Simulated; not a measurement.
**Predicting a coupling of Ni3P2O8 from a short series in U**

One exchange coupling of Ni3P2O8 was computed for several values of U. Fit a simple law to all rows but one, and predict the row left out.

Main program and level: unnamed code; PBEsol with U = 6 eV on Ni d; plane-wave spin-polarised DFT, collinear, default PAW files, exchange couplings from one run's states.

In doubt: couplings from runs with rigid moments are approximate, which bears on exchange couplings and what follows from them; warnings of the run leave room for a lower electronic state (in some of the runs), so energies may not be the lowest and differences between runs may mislead.

**1. Starting point**

Symmetry: P2_1/c, No. 14, monoclinic system. The conventional cell has a = 5.831 Å, b = 4.698 Å, c = 10.110 Å, α = 90.00°, β = 91.13°, γ = 90.00°. Nearest to Ni lie 6 O at 2.03 to 2.15 Å. Ni has 6 O at 1.94 to 2.20 Å nearest. P has 4 O at 1.53 Å nearest. Nearest to O lie 1 P at 1.53 Å and 2 Ni at 2.12 to 2.15 Å. Nearest to O lie 1 P at 1.53 Å and 2 Ni at 2.07 to 2.11 Å. Nearest to O lie 1 P at 1.53 Å and 2 Ni at 1.94 to 2.12 Å. Farther neighbours and most contacts between anions are not listed.

**2. The reference run**

input.yaml reads:

```yaml
crystal:
  lattice:
    - [5.83104, 0.0, 0.0]
    - [0.0, 4.69778, 0.0]
    - [-0.1991630817, 0.0, 10.1078380531]
  atoms:
    - { symbol: Ni, position: [0.5, 0.0, 0.0], spin: 1.7 }
    - { symbol: Ni, position: [0.5, 0.5, 0.5], spin: -1.7 }
    - { symbol: Ni, position: [0.2382, 0.9867, 0.2749], spin: -1.7 }
    - { symbol: Ni, position: [0.7618, 0.4867, 0.2251], spin: 1.7 }
    - { symbol: Ni, position: [0.7618, 0.0133, 0.7251], spin: -1.7 }
    - { symbol: Ni, position: [0.2382, 0.5133, 0.7749], spin: 1.7 }
    - { symbol: P, position: [0.2396, 0.4232, 0.0945] }
    - { symbol: P, position: [0.7604, 0.9232, 0.4055] }
    - { symbol: P, position: [0.7604, 0.5768, 0.9055] }
    - { symbol: P, position: [0.2396, 0.0768, 0.5945] }
    - { symbol: O, position: [0.2464, 0.7483, 0.0971] }
    - { symbol: O, position: [0.7536, 0.2483, 0.4029] }
    - { symbol: O, position: [0.7536, 0.2517, 0.9029] }
    - { symbol: O, position: [0.2464, 0.7517, 0.5971] }
    - { symbol: O, position: [0.2403, 0.1996, 0.4541] }
    - { symbol: O, position: [0.7597, 0.6996, 0.0459] }
    - { symbol: O, position: [0.7597, 0.8004, 0.5459] }
    - { symbol: O, position: [0.2403, 0.3004, 0.9541] }
    - { symbol: O, position: [0.041, 0.296, 0.1715] }
    - { symbol: O, position: [0.959, 0.796, 0.3285] }
    - { symbol: O, position: [0.959, 0.704, 0.8285] }
    - { symbol: O, position: [0.041, 0.204, 0.6715] }
    - { symbol: O, position: [0.4489, 0.2705, 0.1538] }
    - { symbol: O, position: [0.5511, 0.7705, 0.3462] }
    - { symbol: O, position: [0.5511, 0.7295, 0.8462] }
    - { symbol: O, position: [0.4489, 0.2295, 0.6538] }
magnetization:
  spin_polarized: true
kpoints:
  mp_grid: { grid: [6, 8, 4] }
  band_path:
    path:
      - [0.0, 0.0, 0.0]
      - [0.5, 0.0, 0.0]
      - [0.5, 0.5, 0.0]
      - [0.0, 0.0, 0.0]
      - [0.0, 0.0, 0.5]
      - [0.5, 0.5, 0.5]
      - [0.0, 0.5, 0.0]
    npoints: 11
hamiltonian:
  xc: pbesol
  hubbard:
    sites: [{ species: Ni, l: d, u_eff: 6.0, starting_ns: occupation_matrices }]
    projectors: ortho-atomic
scf:
  occupations: { method: fermi_dirac, width: 0.05 }
  lower_state_search: "off"
output:
  write_bands: true
  eigenstates:
    nscf_kmesh: { grid: [6, 8, 4] }
    top_band: c224
    exchange_couplings: { magnetic: [{ species: Ni }], moments: rigid }
checkpoint:
  read: ground.run
```

On the command line:

```sh
> dft run input.yaml --threads 32 --pin off --max-ram 92160MiB --backend cuda --events-out ev --progress --plain --runs-dir out --max-vram 78GiB
```

Numbers of over 12 decimals in the logs are rounded to 6 here.

Output:

```text
[...]
k-point 99 ↓: bands = ["-96.3973", "-96.3973", "-96.3514", "-94.1923", "-94.1923", "-94.1747", "-57.0516", "-56.9891", "-56.9891", "-56.9266", "-56.9266", "-56.8831", "-56.8065", "-56.8065", "-56.6628", "-54.8182", "-54.7867", "-54.7867", "-54.7576", "-54.7576", "-54.7423", "-54.7099", "-54.7099", "-54.6581", "-13.7394", "-13.6910", "-13.6620", "-13.6451", "-11.4589", "-11.4157", "-11.2644", "-11.2525", "-10.9782", [...]
Occupation matrices written to <dir>
[key lines of the parts left out:]
SCF converged after 18 iterations
```

It took 39 s on 1 × NVIDIA GB200 with 32 threads of Arm Neoverse V2, shared host; peak memory 6.8 GiB.

The state is antiferromagnetic, the couplings are taken by the formula for rigid moments, and E = −Σ J_ij e_i·e_j over ordered pairs of unit vectors. The series follows the Ni–Ni pairs at 3.67 Å that are the strongest in this run. The other runs read the same saved state with another U_eff and converge it again.

**3. The series**

| U (eV) | J (meV) | mean-field temperature (K) | largest moment (μB) | cheapest rotation on the mesh | gap |
| --- | --- | --- | --- | --- | --- |
| 0 | -4.707 | 120 | 1.53 | negative | open |
| 3.6 | ? | ? | ? | ? | ? |
| 6 | -1.856 | 42.6 | 1.69 | negative | open |
| 8.4 | -1.046 | 24.5 | 1.74 | negative | open |

The cheapest rotation is the lowest energy of a small turn of the moments; a negative one marks a state that is not the lowest by its couplings. Wanted: J at U = 3.6 eV.

**4. The fit**

As a first guess: antiferromagnetic exchange by virtual hops, direct or through an anion, goes as t²/(U + Δ) in its simplest form, with a hopping t and an offset Δ that U does not change. Then 1/|J| is a straight line in U: 1/|J| = a + b U.

| x = U | y = 1/\|J\| | x − x̄ | y − ȳ | fit |
| --- | --- | --- | --- | --- |
| 0 | 0.2124 | -4.8 | -0.357 | 0.1757 |
| 6 | 0.5388 | 1.20 | -0.0303 | 0.6674 |
| 8.4 | 0.9560 | 3.60 | 0.387 | 0.8641 |

With x̄ = 4.8 and ȳ = 0.5691, least squares gives b = Σ(x − x̄)(y − ȳ)/Σ(x − x̄)² = 0.08196 and a = ȳ − b x̄ = 0.1757. At x = 3.6 the line gives y = 0.4707, so J = -2.12 meV.

**5. Outcome**

```yaml
j_predicted_by_the_fit: -2.12 meV
j_of_the_withheld_run: -3.04 meV
mean_field_temperature_of_the_withheld_run: 69.6 K
largest_moment_of_the_withheld_run: 1.63 μB
its_cheapest_rotation_and_gap: negative, open
```

The fit predicts -2.12 meV, and the withheld run gave -3.04 meV: a miss of 30 %. The line holds the rows used within 21 % of J, so this law does not describe the series. No offset Δ is read from this fit. A straight line in J itself holds these rows as well or better (within 11 %), so the series does not single out the hopping form. In 4 of the 4 runs the program gave no Tyablikov temperature (state not lowest). In every row the state is not the lowest by its own couplings, so another order may lie lower. Where the cheapest rotation is negative the state is not the lowest by its own couplings, or nearly so, and the mean-field temperature can be that of another order; the fit is made on J alone.

**Limits.** Couplings at rigid moments can miss size and sign. Temperatures are mean-field values for classical spins, which lie above the model's own transition. Against total energies, these couplings put the other orders at 0.71 meV («antiferro +−+−+−», self-consistent 0.62), 0.80 meV («antiferro +++−−−», self-consistent 0.87), 4.5 meV («antiferro +−++−−», self-consistent 2.8) and 9.8 meV («ferro ++++++», self-consistent 5.5) a magnetic atom above «antiferro +−−+−+» (free energies at a smearing of 0.05 eV; pairs out to 7.5 Å, the last 1 Å of which moves the sums by up to 0.48 meV; q in fractions of the reciprocal vectors of the smallest cell). The cell is a database entry; whether it is the phase that this substance takes at low temperature was not checked, so the results belong to this structure alone. The program's own search for lower states was off in the run that this rests on.

[Logs and program files are shortened in this print: banners, set-up blocks, solver, clock and traceback lines can be left out without a mark of their own.]

[Logs are printed without paths, hosts, clocks, repeated set-up lines and the standing remarks that a program may print on its own settings, such as how far it seeks lower states.]

[Hosts, paths, dates, database ids (printed as entryN), source tags and the programs' standing remarks are cut or masked in the printed files.]

[Where a cell is said to come from a database of computed structures, the database is the Materials Project.]
